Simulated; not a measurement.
# CaO (Fm-3m): La_Ca, q = −1, part 2 of 2

How does the lattice of CaO (Fm-3m) respond to La_Ca at charge −1, and which states lie at the filling edge? The model is a cell of 54 host atoms with 1 Ca taken out and 1 La put in.

Plane-wave PAW DFT, r2SCAN; relaxation and single points of a defect supercell at fixed charge in a uniform background.

So far: Starting point; Relaxing the atoms, r2SCAN.

### 3. Single point on the relaxed structure

Level of this step: plane-wave PAW DFT, r2SCAN; single point of a charged defect supercell on the structure relaxed with r2SCAN; PAW set soft_1.

Defect states can disperse in a cell of this size, so the energy is taken again at a 2×2×2 shifted mesh, on the relaxed structure. This run also reports how far each state near the gap is spread, and the spin density at the nuclei.

The sampling is now a 2×2×2 shifted mesh.

File qm1_M2.point/input.yaml:

```yaml
crystal:
  checkpoint: "../qm1_M2.relax.run"
  host: checkpoint
total_charge: -1
basis:
  ecutwfc: 500
  xc_grid: 2
hamiltonian:
  xc: r2scan
  pseudopotentials: { kind: paw, paw: { folder: soft_1 } }
kpoints:
  mp_grid: { grid: [2, 2, 2], shift: [0.5, 0.5, 0.5] }
magnetization:
  spin_polarized: true
  initial_magnetization: 2
  spin_locking: { lock_magnetization: hard }
scf:
  occupations: { method: fermi_dirac, width: 0.01 }
  max_iter: 60
output:
  forces: true
  eigenvalues: true
  charged_corrections:
    epsilon: 3.85
    static_epsilon: 16.67
    defect_position: [0.666667, 0.666667, 0.333333]
  eigenstates: { localisation: true }
  populations: true
  efg: {}
checkpoint:
  read: "../qm1_M2.relax.run"
  write: "../qm1_M2.point.run"
  compress: false
  write_wavefunctions: false
  write_every: 100000
```

The run is started by

```sh
$ dft run input.yaml --threads 4 --pin off --max-ram 7536MiB --backend cpu --events-out ev --progress --plain --runs-dir out
```

Numbers of over 12 decimals in the logs are rounded to 6 here.

The program printed:

```text
[...]
crystal.checkpoint: the structure is that of <dir>, a `relax` run, at its step 14: its result, under r2scan at a charge of -1 e; 54 atoms read, 0 with a starting moment; crystal.structure_sha256 for this input is
La: projections on atomic orbitals take those of the free atom [Kr 4d10] 4f0 5s2 5p6 5d1 6s2, of charge +0.00 (hamiltonian.pseudopotentials.projection_atoms); the dataset's partial waves leave at most 1.9e-5 of an orbital's norm unspanned inside its sphere
La: output.efg is read without spin–orbit coupling, which moves field gradients at and beside such atoms by some per cent and up to a factor of two; PAW files take it under magnetization.noncollinear and magnetization.spin_orbit
[...]
Crystal: 54 atoms, lattice volume = 744.345 Å³
Basis set: ecut = 500 eV, 18883 PW (Γ), exchange–correlation on 150×150×150 points (8 copies of the dense FFT grid, shifted against one another)
Bands: 272, of which v1, the nominal top of the filled ones, is band 217 counted from 1 (216 counted from 0)
Symmetry: 1 space group operations
[...]
k-points: 4 of 8 (time reversal used)
[...]
Stability of the state it starts from, as read at its close in the collinear treatment: not read, because the mixer in use, unlike msr1, does not test its closes by its own steps (another_mixer); its run was given moments
Starting moments: Σ|m| = 2 μB on 54 of 54 sites; this step starts from the density that it was given
[...]
SCF iter  21: F=-69069.945113 eV  HF=-69069.945113 eV  |F-HF|=1.46e-10  |Δ(HF+E_count)|=   1.10e-8  Δρ=4.41e-7 (↑4.41e-7 ↓3.54e-7)  dr2=3.76e-9  dr2_τ=4.22e-11  dr2_m=3.18e-10  M=2.000 μB ∫|m|=2.125 μB  ethr=6.51e-12  ⟨swp⟩=3.5  Hψ=5177  notcnv=0
SCF 1 converged in 21 iterations: F = -69069.945113 eV  dr2 = 3.76e-9
[...]
at 2 of the mixer's solves, the last at iteration 12, it left a direction of its history that read negative out of its fit and stepped the other way along it
this state was not tested for a lower state beside it, because the mixer in use, unlike msr1, does not test its closes by its own steps (another_mixer; see scf.mixing.algorithm and scf.lower_state_search)
SCF converged after 21 iterations
Magnetization: 2.0000 μB (218.0000 up, 216.0000 down)
Absolute magnetization: 2.1333 μB (∫|ρ↑−ρ↓|, with the PAW one-centre terms)
[...]
Per-site moments (μB) at R_I (Å): [(0.016321, 0.957878), (-0.000425505, 0.981039), (0.012665, 0.985447), [... 51 left out ...]
Free energy (F): -69069.945113 eV
[...]
Internal energy: -69069.943253 eV  (E = F + TS)
E sigma→0 (E₀):  -69069.944183 eV
Entropy (-TS):   -0.001860 eV (-0.034 meV/atom)
Fermi energy:    12.126568 (↑ 12.284121, ↓ 9.756657) eV
[...]
--- Forces (eV/Å), atoms counted from 1 ---
  atom   1  Ca    -0.01245906     0.07869276    -0.03161293
  atom   2  O     -0.01014480    -0.03252021     0.01967732
  [... 12 atoms left out ...]
  atom  15  Ca     0.01874281     0.07289296     0.07479152
  [... 12 atoms left out ...]
  atom  28  O      0.02013236    -0.08765061    -0.01150763
  [... 3 atoms left out ...]
  atom  32  O      0.02212689    -0.00933552    -0.08756893
  atom  33  Ca    -0.02234439    -0.07514025    -0.07395196
  atom  34  O     -0.08807329    -0.03065087    -0.02844496
  [... 4 atoms left out ...]
  atom  39  Ca     0.01839634    -0.07971184     0.01321602
  [... 4 atoms left out ...]
  atom  44  O      0.08525049     0.02898966     0.02760484
  [... 1 atom left out ...]
  atom  46  O     -0.02590057     0.01140930     0.08547247
  [... 3 atoms left out ...]
  atom  50  O     -0.02364608     0.08764624     0.00809979
  atom  51  La    -0.00113833    -0.00160822     0.00110149
  [... 3 atoms left out ...]
  max |Σ_I F_I| component: 8.57e-2 eV/Å
--- PAW observables at the nuclei: V_zz in 10²¹ V/m², potentials from the cell's mean, atoms counted from 1 ---
  [... 28 lines on atoms farther from the defect left out ...]
  atom  15  Ca V_zz =    +0.483406   η = 0.7336   by run symmetry: allowed
            electrostatic potential = -2217.162704 V   contact ρ = 41613.612861 e/Å³   contact ρ_s (e/Å³): all electrons -0.080800, valence -0.021077
  [... 24 lines on atoms farther from the defect left out ...]
  atom  28  O  V_zz =    -1.257307   η = 0.4312   by run symmetry: allowed
[...]
atom  32  O  V_zz =    -1.260289   η = 0.4280   by run symmetry: allowed
[...]
atom  33  Ca V_zz =    +0.484476   η = 0.7147   by run symmetry: allowed
[...]
atom  34  O  V_zz =    -1.484550   η = 0.0517   by run symmetry: allowed
[...]
atom  39  Ca V_zz =    +0.520212   η = 0.6545   by run symmetry: allowed
[...]
atom  44  O  V_zz =    -1.483920   η = 0.0520   by run symmetry: allowed
[...]
atom  46  O  V_zz =    -1.257807   η = 0.4343   by run symmetry: allowed
[...]
atom  50  O  V_zz =    -1.261446   η = 0.4315   by run symmetry: allowed
[...]
atom  51  La V_zz =    +1.470632   η = 0.7984   by run symmetry: allowed
[...]
--- Charged-cell corrections in eV (Makov–Payne, q = -1.000 e, ε = 3.850 of the electrons, 16.670 with the ions) ---
[...]
E_corr1          = +0.595995  (monopole, q²α_M/2εL)
  F Makov-Payne    = n/a  (the rows are of the electrons' constant alone; dft place-levels tells what screens the charge)
[...]
--- Band table (eV; the first three rows and the last of 8) ---
[...]
[... further k-points left out ...]
--- Löwdin populations: 54 sites ---
  site symbol       q [e]    m [muB]
     0     Ca      8.3344     0.0011
     1      O      7.3678    -0.0019
  [... 12 atoms left out ...]
    14     Ca      8.3232     0.0035
  [... 12 atoms left out ...]
    27      O      7.1896     0.0021
  [... 3 atoms left out ...]
    31      O      7.1896     0.0021
    32     Ca      8.3232     0.0035
    33      O      7.1788    -0.0036
  [... 4 atoms left out ...]
    38     Ca      8.3222     0.0022
  [... 4 atoms left out ...]
    43      O      7.1787    -0.0036
  [... 1 atom left out ...]
    45      O      7.1895     0.0021
  [... 3 atoms left out ...]
    49      O      7.1896     0.0021
    50     La     10.8669     0.7223
  [... 3 atoms left out ...]
  spilling = 0.020137 (of n_electrons = 434.000000)
```

The job ended after 5.4 min (4 threads of Arm Neoverse V2, shared host; peak memory 5.4 GiB).

Under r2SCAN at a 2×2×2 shifted mesh the largest force component on this structure is 0.12 eV/Å, so it isn't at rest in these settings.

From eigenstates.tsv, first k-point; energies on the run's zero. The participation number counts the atoms that a state is spread over, of 54; bands count from 0.

| spin | band | energy (eV) | occupation | participation | largest share on | share |
| --- | --- | --- | --- | --- | --- | --- |
| down | 210 | 7.278 | 1.00 | 18.2 | O14 | 0.09 |
| down | 211 | 7.294 | 1.00 | 16.3 | O6 | 0.14 |
| down | 212 | 7.324 | 1.00 | 14.6 | O6 | 0.13 |
| down | 213 | 7.403 | 1.00 | 28.0 | O30 | 0.05 |
| down | 214 | 7.544 | 1.00 | 27.5 | O30 | 0.05 |
| down | 215 | 7.545 | 1.00 | 28.5 | O14 | 0.04 |
| down | 216 | 12.158 | 0.00 | 33.0 | La51 | 0.11 |
| down | 217 | 12.222 | 0.00 | 33.2 | La51 | 0.11 |
| down | 218 | 12.226 | 0.00 | 33.9 | La51 | 0.10 |
| down | 219 | 12.678 | 0.00 | 32.9 | La51 | 0.11 |
| down | 220 | 12.748 | 0.00 | 42.1 | La51 | 0.04 |
| up | 213 | 7.397 | 1.00 | 27.7 | O30 | 0.05 |
| up | 214 | 7.542 | 1.00 | 28.4 | O30 | 0.04 |
| up | 215 | 7.543 | 1.00 | 27.4 | O30 | 0.05 |
| up | 216 | 11.926 | 1.00 | 20.5 | La51 | 0.17 |
| up | 217 | 11.964 | 1.00 | 22.5 | La51 | 0.16 |
| up | 218 | 12.062 | 1.00 | 25.0 | La51 | 0.15 |
| up | 219 | 12.518 | 0.00 | 27.5 | La51 | 0.14 |
| up | 220 | 12.647 | 0.00 | 40.7 | Ca5 | 0.04 |
| up | 221 | 12.668 | 0.00 | 41.0 | Ca5 | 0.04 |
| up | 222 | 13.165 | 0.00 | 32.1 | La51 | 0.11 |
| up | 223 | 13.228 | 0.00 | 29.3 | La51 | 0.12 |

Löwdin populations of the atoms near the centre, and their excess over far atoms of the same element, which can also hold differences between inequivalent host sites (the log counts sites from 0):

| atom | distance from the centre (Å) | electrons | excess |
| --- | --- | --- | --- |
| La51 | 0.01 | 10.867 | - |
| O34 | 2.45 | 7.179 | -0.190 |
| O44 | 2.47 | 7.179 | -0.190 |
| O50 | 2.48 | 7.190 | -0.179 |
| O46 | 2.49 | 7.190 | -0.179 |
| O32 | 2.49 | 7.190 | -0.179 |
| O28 | 2.49 | 7.190 | -0.179 |
| Ca15 | 3.39 | 8.323 | -0.012 |

The largest moments in the atoms' spheres: La51 0.13, Ca33 0.04, Ca15 0.04, Ca47 0.03, Ca37 0.03, Ca21 0.03 μB.

Isotropic hyperfine couplings from the contact spin densities (Fermi contact term with core polarisation, no dipolar part), the largest:

| atom | isotope | distance from the centre (Å) | contact spin density (e/Å³) | A (MHz) |
| --- | --- | --- | --- | --- |
| La51 | 139La | 0.01 | -2.38 | -112.2 |
| Ca33 | 43Ca | 3.40 | -0.0809 | 1.8 |
| Ca15 | 43Ca | 3.39 | -0.0808 | 1.8 |
| Ca47 | 43Ca | 3.43 | -0.0730 | 1.6 |
| Ca37 | 43Ca | 3.42 | -0.0729 | 1.6 |
| Ca9 | 43Ca | 3.42 | -0.0641 | 1.4 |
| Ca21 | 43Ca | 3.41 | -0.0641 | 1.4 |
| Ca13 | 43Ca | 3.42 | -0.0641 | 1.4 |
| Ca35 | 43Ca | 3.41 | -0.0641 | 1.4 |
| Ca45 | 43Ca | 3.42 | -0.0614 | 1.4 |

From the caveats of place-levels on the r2SCAN run of this state at a 2×2×2 shifted mesh, each cut to its opening words:

- charge −1 (2 μB): it parts from the run at its places by a charge that spreads by about 2.1 Å along one vector (1.4 Å or more is wide), by its potential at epsilon 3.85, taken [...]
- charge −1 (2 μB): its alignment with the host at atomic sites is doubtful: the cell is too small to show whether the defect's potential has decayed: take a larger one
- charge −1 (2 μB): the host's ions (past the first shell or, of a walk that freed a part, those that it held) aren't shown at rest: they stand up to 0.032 Å off their sites, 0.51 [...]
- charge −1 (2 μB): its moments are held at its close (magnetization.spin_locking), by a field of 0.158 eV a Bohr magneton, and its energy and levels are of the state that this [...]
- charge −1 (2 μB): flagged: stability check not made

### 4. Results

| Quantity | Value |
| --- | --- |
| charge | −1 |
| total moment | 2.00 μB, locked in the input |
| energy over the lowest state of this charge, uncorrected | 0.23 eV |
| energy gained in the first finished relaxation of this state as set up | 0.68 eV, from the randomly displaced start |
| largest displacement from the ideal sites | 0.09 Å |
| neighbours of La51 | O 2.46, O 2.46, O 2.49, O 2.49, O 2.49, O 2.49 Å |
| move of La51 off its site | 0.00 Å |
| states at the filling edge | filled in part |

**Reading.** At charge −1 the cell relaxes by 0.68 eV from its start (a figure that depends in part on that start) in its first finished relaxation; after the last one (r2SCAN) atoms stand up to 0.09 Å from the ideal sites. place-levels (r2SCAN) holds charge −1 at 0 μB (lowest) and 2 μB (0.25 eV over the lowest), and puts (0/−1) at 4.31 eV (with band filling) above the valence top, with a gap of 4.20 eV. Another run of this charge, with another spin or start, lies 0.23 eV lower under r2SCAN at a 2×2×2 shifted mesh, so this is not the ground state. The energy fell by 0.678 eV from the randomly displaced start; against the sites as typed, O50 ends farthest off, by 0.09 Å, once the mean shift is taken out. Under r2SCAN at a 2×2×2 shifted mesh, some levels at the filling edge are filled in part, under a smearing of 0.01 eV. Under r2SCAN the spin or a carrier reads as spread out; as far as it is, those hyperfine couplings shrink as the cell grows and aren't those of a centre alone. Limits: r2SCAN makes the gap too small and tends to spread out bound carriers; spin–orbit coupling, which can matter with heavy atoms, is left out; force components of up to 0.12 eV/Å remain in a run at the final settings.

[Logs are printed without paths, hosts, clocks, repeated set-up lines and the standing remarks that a program may print on its own settings, such as how far it seeks lower states.]

[Hosts, paths, dates, database ids (printed as entryN), source tags and the programs' standing remarks are cut or masked in the printed files.]

[A defect's name tells the site on which it was built; relaxed atoms can leave that site.]

[For some hosts the program warned that the k-mesh of the response run may be too coarse for force constants and the static dielectric constant; such warnings are not shown here.]
